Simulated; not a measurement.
## TiS2 (P-3m1) under uniaxial strain along c

Aim: how do the optical modes of TiS2 (P-3m1) shift and split under this strain?

Main program and level: unnamed code; DFT PBE+D3(BJ), scalar-relativistic, plane waves, PAW; PAW set soft_1.

This is a report of a sequence of runs, with most program output left out.

The database entry behind the starting cell is an old determination (1949), so it need not match the best structure at ambient conditions.

## 1. Starting point

The structure is trigonal, space group P-3m1 (No. 164). Conventional cell: a = 3.412 Å, b = 3.412 Å, c = 5.695 Å, α = 90.00°, β = 90.00°, γ = 120.00°. S has 3 Ti at 2.43 Å nearest. Nearest to Ti lie 6 S at 2.43 Å. Farther neighbours and most contacts between anions are not listed.

## 2. Bringing the structure to rest

Harmonic phonons are second derivatives at a point where the forces vanish, and they are wanted at zero stress, so atoms and cell are relaxed first.

Input file input.yaml:

```yaml
crystal:
  lattice:
    - [3.412, 0.0, 0.0]
    - [-1.706, 2.9548786777, 0.0]
    - [0.0, 0.0, 5.695]
  atoms:
    - { symbol: S, position: [0.33333333, 0.66666667, 0.25] }
    - { symbol: S, position: [0.66666667, 0.33333333, 0.75] }
    - { symbol: Ti, position: [0.0, 0.0, 0.0] }
kpoints:
  mp_grid: { grid: [15, 15, 8] }
hamiltonian:
  xc: pbe
  dispersion: d3bj
  pseudopotentials: { kind: paw, paw: { folder: soft_1 } }
scf:
  occupations: { method: gaussian, width: 0.1 }
output:
  forces: true
  stress: true
  eigenvalues: true
  write_density: true
  write_potential: true
  elf: true
  volumetric_format: npy
relax:
  adjacent_minimum: "off"
  f_tol: 0.005
  max_steps: 80
  cell: { stress_tol: 0.05 }
```

Launch:

```bash
dft run input.yaml --threads 4 --pin off --max-ram 10240MiB --backend cpu --events-out ev --progress --plain --runs-dir out
```

Wall time 56 s (4 threads of Intel Xeon at 2.50GHz (Skylake/Cascade Lake), shared host); peak memory 0.52 GiB; 2.5 min of CPU time.

The steps of the relaxation:

```csv
step,energy less that of the first step (eV),largest force component (eV/Å),pressure (GPa),volume (Å³)
1,0.0000,0.1301,-2.91,57.42
2,-0.0180,0.2388,-0.13,53.11
3,-0.0253,0.0434,0.16,54.26
4,-0.0259,0.0027,-0.03,54.04
5,-0.0259,0.0003,0.00,53.99
6*,-0.0252,0.0000,0.01,53.99
```

Relaxation steps marked * repeat the geometry before them on a plane-wave basis chosen anew for their cell, so energy and pressure can jump there.

The run keeps the 12 symmetry operations that it works with, so distortions that break them were not tested.

```csv
"conventional cell, symmetrised",before,after,change
a (Å),3.412,3.360,-1.5 %
b (Å),3.412,3.360,-1.5 %
c (Å),5.695,5.520,-3.1 %
volume (Å³/atom),19.14,18.00,-6.0 %
```

The atoms that moved most (Å, as changes of fractional coordinates times the final cell):

```csv
atom,dx,dy,dz,length
S1,0.000,0.000,0.048,0.048
S2,0.000,0.000,-0.048,0.048
```

The relaxed structure:

```
S Ti
1.0
     3.36039    0.00000    0.00000
    -1.68019    2.91018    0.00000
     0.00000    0.00000    5.52042
S Ti
2 1
Direct
  0.33333 0.66667 0.25867
  0.66667 0.33333 0.74133
  0.00000 0.00000 0.00000
```

This step gave:

* pressure: 0.009447 GPa
* volume per atom: 18.00 Å³
* gap on the k-mesh: 0 eV

Electrostatic potential energy in the ac plane at fractional y = 0.333, with atoms of S within 0.2 Å of it. With pseudopotentials it is smooth inside the atoms' cores, unlike the true potential.

Ten even steps from '_' (-33 eV) to '@' (13 eV), each cell a mean:
```
####******##%%%%%%%%%%%%%%%%%%%%%%
%%########%%%%%%%%%%########%%%%%%
%%%%%%%%%%%%%%%%##++--::--==**##%%
%%%%%%%%%%%%%%##++..________::**%%
%%@@@@@@@@@@%%**::____....____--##
%%@@@@@@@@@@%%**::____::::____--##
@@@@@@@@@@@@%%##--____________==##
@@@@@@@@@@@@@@%%**--..____..==##%%
@@@@@@@@@@@@@@@@%%##**++++**##%%@@
@@@@@@@@@@@@@@@@@@@@%%%%%%%%@@@@@@
@@@@@@@@@@@@@@@@@@@@@@@@@@@@@@@@@@
@@@@@@@@@@@@@@@@@@@@@@@@@@@@@@@@@@
@@@@@@@@@@@@@@@@@@@@@@@@@@@@@@@@@@
@@@@@@@@@@@@@@@@@@@@@@@@@@@@@@@@@@
@@%%%%%%%%%%@@@@@@@@@@@@@@@@@@@@@@
%%%%######%%%%@@@@@@@@@@@@@@@@@@@@
%%%%######%%%%@@@@@@@@@@@@@@@@@@@@
%%%%####%%%%%%@@@@@@@@@@@@@@@@@@@@
%%%%%%##%%%%%%@@@@@@@@@@@@@@@@@@%%
%%########%%%%%%@@@@@@@@@@@@@@@@%%
####******##%%%%@@@@@@@@@@@@@@%%%%
##********##%%%%%%@@@@@@@@@@@@%%%%
```
Columns run along a (3.4 Å; values clipped at the 3rd and 97th percentile), rows up along c (5.5 Å). Atoms in or near the plane, at fractional coordinates: S at (0.67, 0.74).

Valence density in the ac plane at fractional y = 0.333, with atoms of S within 0.2 Å of it. It is the smooth field of the valence electrons, not physical close to the nuclei.

Ten even steps from '_' (0.0 e/Å³) to '@' (1.1 e/Å³), each cell a mean:
```
..::::::::......::::::::::::::::..
::..........::::--==++++++====--::
::..........::==++##%%%%%%%%**++--
::........::--++%%@@@@%%%%@@@@##==
--....__..::--**@@@@**--==##@@%%++
::..____....--**@@@@++::::##@@%%++
::..______..::++%%@@%%****%%@@##==
..__________..--++%%@@@@@@@@##++::
____________....--==**##**++==::..
________________..::------::::..__
____________________........______
__________________________________
____......________________________
....::::::....____________________
::::------::....________________..
::--======--::..______________....
--==++++==--::....____________..::
::--==++==--::....____________....
::--====----::..______________....
::::------::....________________..
..::------::....________________..
..::----::::......................
```
Columns run along a (3.4 Å), rows up along c (5.5 Å). Atoms in or near the plane, at fractional coordinates: S at (0.67, 0.74).

ELF in the ac plane at fractional y = 0.333, with atoms of S within 0.2 Å of it. It is the smooth field of the valence electrons, not physical close to the nuclei.

Ten even steps from '0' (0.01) to '9' (0.91), each cell a mean:
```
10100012466776542
21000125788888764
42001257888788887
74112579985346898
85213689861002799
85213689850002799
74112589974225899
63001479999889998
41000257999999987
10000024689999863
00000001246665421
12333210001111000
35666431000000001
67888753100000014
78998864210000135
88999875310000146
88999875310000246
78888775310000246
55665554210001124
23333222111111112
11121111111111111
01111001233443211
```
Columns run along a (3.4 Å), rows up along c (5.5 Å). Atoms in or near the plane, at fractional coordinates: S at (0.67, 0.74).

In this step the volume went from 19.14 to 18.00 Å³/atom.

## 3. Tight relaxation

Phonons need small forces and stress, so the relaxation is finished with tight tolerances on 15×15×8 k points.

input.yaml, the sections that differ from step 2:

```yaml
crystal:
  lattice:
    - [3.3603863725, 0.0, 0.0]
    - [-1.6801931862, 2.9101799651, 0.0]
    - [0.0, 0.0, 5.5204162119]
  atoms:
    - { symbol: S, position: [0.3333333333, 0.6666666667, 0.2586673041] }
    - { symbol: S, position: [0.6666666667, 0.3333333333, 0.7413326959] }
    - { symbol: Ti, position: [0.0, 0.0, 0.0] }
scf:
  occupations: { method: methfessel_paxton, width: 0.2 }
output:
  forces: true
  stress: true
  eigenvalues: true
relax:
  adjacent_minimum: "off"
  f_tol: 0.001
  max_steps: 60
  cell: { stress_tol: 0.01 }
# kpoints, hamiltonian: as in step 2
```

It took 34 s on 4 threads; peak memory 0.51 GiB.

Little changed from the start: no atom moved by 0.005 Å and no cell edge by 0.1 %.

Numbers from this step:

- pressure: 0.001986 GPa
- volume per atom: 18.01 Å³

The largest force component left is 0.32 meV/Å and the pressure is 0.002 GPa, within the tolerances set. The cell now holds 18.01 Å³/atom.

## 4. Zone-centre response at rest

Phonons follow from the second derivative of the energy, found here by linear response.

The modes at rest are the reference of the series.

input.yaml, the sections that differ from step 3:

```yaml
crystal:
  lattice:
    - [3.3605581282, 0.0, 0.0]
    - [-1.6802790641, 2.9103287099, 0.0]
    - [0.0, 0.0, 5.5231437329]
  atoms:
    - { symbol: S, position: [0.3333333333, 0.6666666667, 0.2585193896] }
    - { symbol: S, position: [0.6666666667, 0.3333333333, 0.7414806104] }
    - { symbol: Ti, position: [0.0, 0.0, 0.0] }
output:
  eigenvalues: true
phonons:
  method: dfpt
# kpoints, hamiltonian, scf: as in step 3
# relax: removed
```

The job ended after 2.3 min (4 threads; peak memory 1.5 GiB).

Numbers from this step:

```
sum-rule residual before enforcement                    : 3.69e-5 eV/Å²
point group                                             : -3m
highest optical mode at the zone centre (no LO-TO term) : 380.4 cm⁻¹
lowest optical zone-centre mode                         : 168.0 cm⁻¹
```

Patterns of degenerate modes are one choice out of their space. Modes at Γ, with each element's share of the kinetic energy:

```csv
mode,frequency (cm⁻¹),symmetry,S %,Ti %
1,0.0,acoustic,57,43
2,0.0,acoustic,57,43
3,0.0,acoustic,57,43
4,168.0,Eu,43,57
5,168.0,Eu,43,57
6,243.1,Eg,100,0
7,243.1,Eg,100,0
8,341.9,A1g,100,0
9,380.4,A2u,43,57
```

Displacements in mode 4 (168.0 cm⁻¹), the largest set to 1:
```
S1   0.08 -0.75  0.00
S2   0.08 -0.75  0.00
Ti3 -0.11  1.00  0.00
```

Displacements in mode 9 (380.4 cm⁻¹), the largest set to 1:
```
S1   0.00  0.00 -0.75
S2   0.00  0.00 -0.75
Ti3  0.00  0.00  1.00
```

Before it was imposed, the acoustic sum rule was missed by 3.7e-5 eV/Å². Small misses are needed for a sound result but don't prove that mesh and cutoff are converged. The lowest optical mode is real, 168 cm⁻¹.

## 5. A member of the series: uniaxial strain of +4 % along c

The cell takes a uniaxial strain of +4 % along c. The strained length and the angles are held, while the rest of the cell and the atoms relax.

input.yaml, the sections that differ from step 4:

```yaml
crystal:
  lattice:
    - [3.3555299473, 0.0, 0.0]
    - [-1.6777649736, 2.9059741775, 0.0]
    - [0.0, 0.0, 5.7440694821]
  atoms:
    - { symbol: S, position: [0.3333333334, 0.6666666666, 0.2523333776] }
    - { symbol: S, position: [0.6666666666, 0.3333333334, 0.7476666224] }
    - { symbol: Ti, position: [0.0, 0.0, 0.0] }
output:
  forces: true
  stress: true
  eigenvalues: true
relax:
  adjacent_minimum: "off"
  f_tol: 0.001
  max_steps: 60
  cell: { stress_tol: 0.01, fix: [c, angles] }
# kpoints, hamiltonian, scf: as in step 4
# phonons: removed
```

It took 71 s on 4 threads; peak memory 0.72 GiB.

Relaxation path:

```csv
step,energy less that of the first step (eV),largest force component (eV/Å),pressure (GPa),volume (Å³)
1,0.0000,0.1651,-1.38,56.01
2,-0.0013,0.0590,-0.52,56.28
3,-0.0021,0.0018,-0.54,56.00
4,-0.0021,0.0002,-0.51,55.97
5*,-0.0021,0.0002,-0.51,55.97
```

Relaxation steps marked * repeat the geometry before them on a plane-wave basis chosen anew for their cell, so energy and pressure can jump there.

```csv
"conventional cell, symmetrised",before,after,change
a (Å),3.356,3.354,-0.0 %
b (Å),3.356,3.354,-0.0 %
c (Å),5.744,5.744,-0.0 %
volume (Å³/atom),18.67,18.66,-0.1 %
```

The atoms that moved most (Å, as changes of fractional coordinates times the final cell):

```csv
atom,dx,dy,dz,length
S2,0.000,0.000,0.012,0.012
S1,0.000,0.000,-0.012,0.012
```

Final coordinates:

```xyz
3
Lattice="3.3544 0.0000 0.0000 -1.6772 2.9050 0.0000 0.0000 0.0000 5.7441" Properties=species:S:1:pos:R:3 pbc="T T T"
S     0.0000    1.9366    1.4373
S     1.6772    0.9683    4.3067
Ti    0.0000    0.0000    0.0000
```

This step gave:

- pressure: -0.5083 GPa
- volume per atom: 18.66 Å³

The largest force component left is 0.16 meV/Å.

## 6. Modes of this member: uniaxial strain of +4 % along c

The zone-centre modes follow for uniaxial strain of +4 % along c.

input.yaml, the sections that differ from step 5:

```yaml
crystal:
  lattice:
    - [3.354362791, 0.0, 0.0]
    - [-1.6771813955, 2.9049633906, 0.0]
    - [0.0, 0.0, 5.7440694821]
  atoms:
    - { symbol: S, position: [0.3333333344, 0.6666666656, 0.2502280974] }
    - { symbol: S, position: [0.6666666656, 0.3333333344, 0.7497719026] }
    - { symbol: Ti, position: [0.0, 0.0, 0.0] }
output:
  eigenvalues: true
phonons:
  method: dfpt
# kpoints, hamiltonian, scf: as in step 5
# relax: removed
```

Run time: 98 s. Hardware: 4 threads; peak memory 1.5 GiB; 5.6 min of CPU time.

This step gave:

```
sum-rule residual before enforcement                    : 4.19e-5 eV/Å²
highest optical mode at the zone centre (no LO-TO term) : 373.7 cm⁻¹
lowest optical zone-centre mode                         : 160.5 cm⁻¹
```

Patterns of degenerate modes are one choice out of their space. The modes at Γ (shares of kinetic energy by element, %):

```csv
mode,frequency (cm⁻¹),symmetry,S %,Ti %
1,0.0,acoustic,57,43
2,0.0,acoustic,57,43
3,0.0,acoustic,57,43
4,160.5,Eu,43,57
5,160.5,Eu,43,57
6,239.6,Eg,100,0
7,239.6,Eg,100,0
8,335.4,A1g,100,0
9,373.7,A2u,43,57
```

The lowest optical mode is real, 160 cm⁻¹, and the highest lies at 373.7 cm⁻¹.

## 7. Relaxation of a member: uniaxial strain of -4 % along c

The cell takes a uniaxial strain of -4 % along c. The strained length and the angles are held, while the rest of the cell and the atoms relax.

input.yaml, the sections that differ from step 6:

```yaml
crystal:
  lattice:
    - [3.3687691094, 0.0, 0.0]
    - [-1.6843845547, 2.9174396282, 0.0]
    - [0.0, 0.0, 5.3022179837]
  atoms:
    - { symbol: S, position: [0.333333333, 0.666666667, 0.2642929963] }
    - { symbol: S, position: [0.666666667, 0.333333333, 0.7357070037] }
    - { symbol: Ti, position: [0.0, 0.0, 0.0] }
output:
  forces: true
  stress: true
  eigenvalues: true
relax:
  adjacent_minimum: "off"
  f_tol: 0.001
  max_steps: 60
  cell: { stress_tol: 0.01, fix: [c, angles] }
# kpoints, hamiltonian, scf: as in step 6
# phonons: removed
```

Elapsed: 63 s, on 4 threads; peak memory 0.71 GiB.

The steps of the relaxation:

```csv
step,energy less that of the first step (eV),largest force component (eV/Å),pressure (GPa),volume (Å³)
1,0.0000,0.1596,1.93,52.11
2,-0.0014,0.0498,1.09,52.01
3,-0.0018,0.0011,1.06,52.20
4,-0.0018,0.0003,1.03,52.22
5*,-0.0018,0.0002,1.03,52.22
```

Relaxation steps marked * repeat the geometry before them on a plane-wave basis chosen anew for their cell, so energy and pressure can jump there.

```csv
"conventional cell, symmetrised",before,after,change
a (Å),3.369,3.372,+0.1 %
b (Å),3.369,3.372,+0.1 %
c (Å),5.302,5.302,+0.0 %
volume (Å³/atom),17.37,17.41,+0.2 %
```

Final coordinates:

```xyz
3
Lattice="3.3724 0.0000 0.0000 -1.6862 2.9206 0.0000 0.0000 0.0000 5.3022" Properties=species:S:1:pos:R:3 pbc="T T T"
S     0.0000    1.9471    1.4109
S     1.6862    0.9735    3.8914
Ti    0.0000    0.0000    0.0000
```

This step gave:

| Item | Value |
| --- | --- |
| pressure | 1.032 GPa |
| volume per atom | 17.41 Å³ |

The largest force component left is 0.24 meV/Å.

## 8. Modes of this member: uniaxial strain of -4 % along c

The zone-centre modes follow for uniaxial strain of -4 % along c.

input.yaml, the sections that differ from step 7:

```yaml
crystal:
  lattice:
    - [3.3724397089, 0.0, 0.0]
    - [-1.6862198544, 2.9206184606, 0.0]
    - [0.0, 0.0, 5.3022179837]
  atoms:
    - { symbol: S, position: [0.3333333332, 0.6666666668, 0.2660880206] }
    - { symbol: S, position: [0.6666666668, 0.3333333332, 0.7339119794] }
    - { symbol: Ti, position: [0.0, 0.0, 0.0] }
output:
  eigenvalues: true
phonons:
  method: dfpt
# kpoints, hamiltonian, scf: as in step 7
# relax: removed
```

Wall time 92 s (4 threads); peak memory 1.4 GiB; 5.2 min of CPU time.

Numbers from this step:

```
sum-rule residual before enforcement                    : 2.76e-5 eV/Å²
highest optical mode at the zone centre (no LO-TO term) : 385.8 cm⁻¹
lowest optical zone-centre mode                         : 177.7 cm⁻¹
```

Patterns of degenerate modes are one choice out of their space. Modes at Γ, with each element's share of the kinetic energy:

```csv
mode,frequency (cm⁻¹),symmetry,S %,Ti %
1,0.0,acoustic,57,43
2,0.0,acoustic,57,43
3,0.0,acoustic,57,43
4,177.7,Eu,43,57
5,177.7,Eu,43,57
6,248.4,Eg,100,0
7,248.4,Eg,100,0
8,351.1,A1g,100,0
9,385.8,A2u,43,57
```

Displacements in mode 5 (177.7 cm⁻¹), the largest set to 1:
```
S1   0.00 -0.75  0.00
S2   0.00 -0.75  0.00
Ti3  0.00  1.00  0.00
```

Displacements in mode 8 (351.1 cm⁻¹), the largest set to 1:
```
S1   0.00  0.00  1.00
S2   0.00  0.00 -1.00
Ti3  0.00  0.00  0.00
```

The lowest optical mode is real, 178 cm⁻¹, and the highest lies at 385.8 cm⁻¹.

## 9. All members side by side

The members are set side by side, also those not shown above.

Stress is positive in compression; energies are extrapolated to zero smearing, and E0 is that at rest; the edges not held and the atoms are relaxed in each cell; all runs use 15×15×8 k points and Methfessel-Paxton smearing of 0.2 eV. State of the crystal along the series:

```csv
strain (%),stress along the axis (GPa),free strain along a (%),free strain along b (%),E - E0 (meV/atom)
-4,3.092,0.3536,0.3536,6.335
-3,2.156,0.2443,0.2443,3.361
-2,1.331,0.1497,0.1497,1.397
-1,0.6124,0.06835,0.06835,0.3177
0,0.003025,0,0,0
1,-0.5037,-0.05808,-0.05808,0.3072
2,-0.9116,-0.1076,-0.1076,1.115
3,-1.245,-0.1496,-0.1496,2.319
4,-1.525,-0.1844,-0.1844,3.857
```

Optical modes are counted from below at rest and tracked from member to member by their patterns, and modes that stay within 0.3 cm⁻¹ of each other stand once; labels, where given, are those at rest; the edges not held and the atoms are relaxed in each cell; all runs use 15×15×8 k points and Methfessel-Paxton smearing of 0.2 eV. Optical modes along the series:

```csv
strain (%),optical mode 1 Eu (cm⁻¹),optical mode 2 Eg (cm⁻¹),optical mode 3 A1g (cm⁻¹),optical mode 4 A2u (cm⁻¹)
-4,177.7,248.4,351.1,385.8
-3,174.6,246.9,348.6,384.4
-2,172.1,245.6,346.3,383.2
-1,169.9,244.2,344,381.9
0,168,243.1,341.9,380.4
1,166.1,242,339.9,378.6
2,164.3,241.1,338.2,376.7
3,162.4,240.3,336.7,375
4,160.5,239.6,335.4,373.7
```

Value and slope at zero strain of a cubic (a lower polynomial where under five rows exist) through the rows within 2 % of rest. Slopes at rest:

```csv
mode,frequency (cm⁻¹),shift per percent of strain (cm⁻¹),shift per GPa of compressive stress (cm⁻¹)
optical mode 1 Eu,168,-1.87,3.36
optical mode 2 Eg,243,-1.13,2.02
optical mode 3 A1g,341.9,-2.08,3.73
optical mode 4 A2u,380.4,-1.65,2.96
```

## 10. Outcome

```json
{
  "members": "9",
  "highest optical mode at the zone centre (no LO-TO term), at rest": "380.4 cm⁻¹",
  "Young’s modulus along c": "55.7 GPa",
  "optical mode 1 Eu, shift per percent": "-1.87 cm⁻¹",
  "optical mode 2 Eg, shift per percent": "-1.13 cm⁻¹",
  "optical mode 3 A1g, shift per percent": "-2.08 cm⁻¹",
  "optical mode 4 A2u, shift per percent": "-1.65 cm⁻¹"
}
```

The stress changes by 0.56 GPa for each percent, a Young’s modulus of 56 GPa along c. For each percent the free edge responds with -0.06 %. The fastest shift in the table of slopes is -2.1 cm⁻¹ for each percent (optical mode 3 A1g), or 3.7 cm⁻¹ for each GPa of compressive stress. For small strain, the measured shift of a line that Raman or infrared light can see, divided by its slope, estimates the stress, if the state of stress is of this kind. These are harmonic frequencies at zero temperature: anharmonic shifts, linewidths and thermal expansion are left out. With no gap, or one that is small against the smearing, the frequencies hang on the k mesh and the smearing, most of all near Kohn anomalies. A semilocal functional can close a gap that the real compound would have, so the metallic treatment may be an artefact of the level. In the phonons the program holds the C6 weights of the dispersion term fixed, leaving out their change with coordination. Only the zone centre was solved, so an instability at another wavevector cannot show here.

[Logs are printed without paths, hosts, clocks, repeated set-up lines and the standing remarks that a program may print on its own settings, such as how far it seeks lower states.]

[Hosts, paths, dates, database ids (printed as entryN), source tags and the programs' standing remarks are cut or masked in the printed files.]
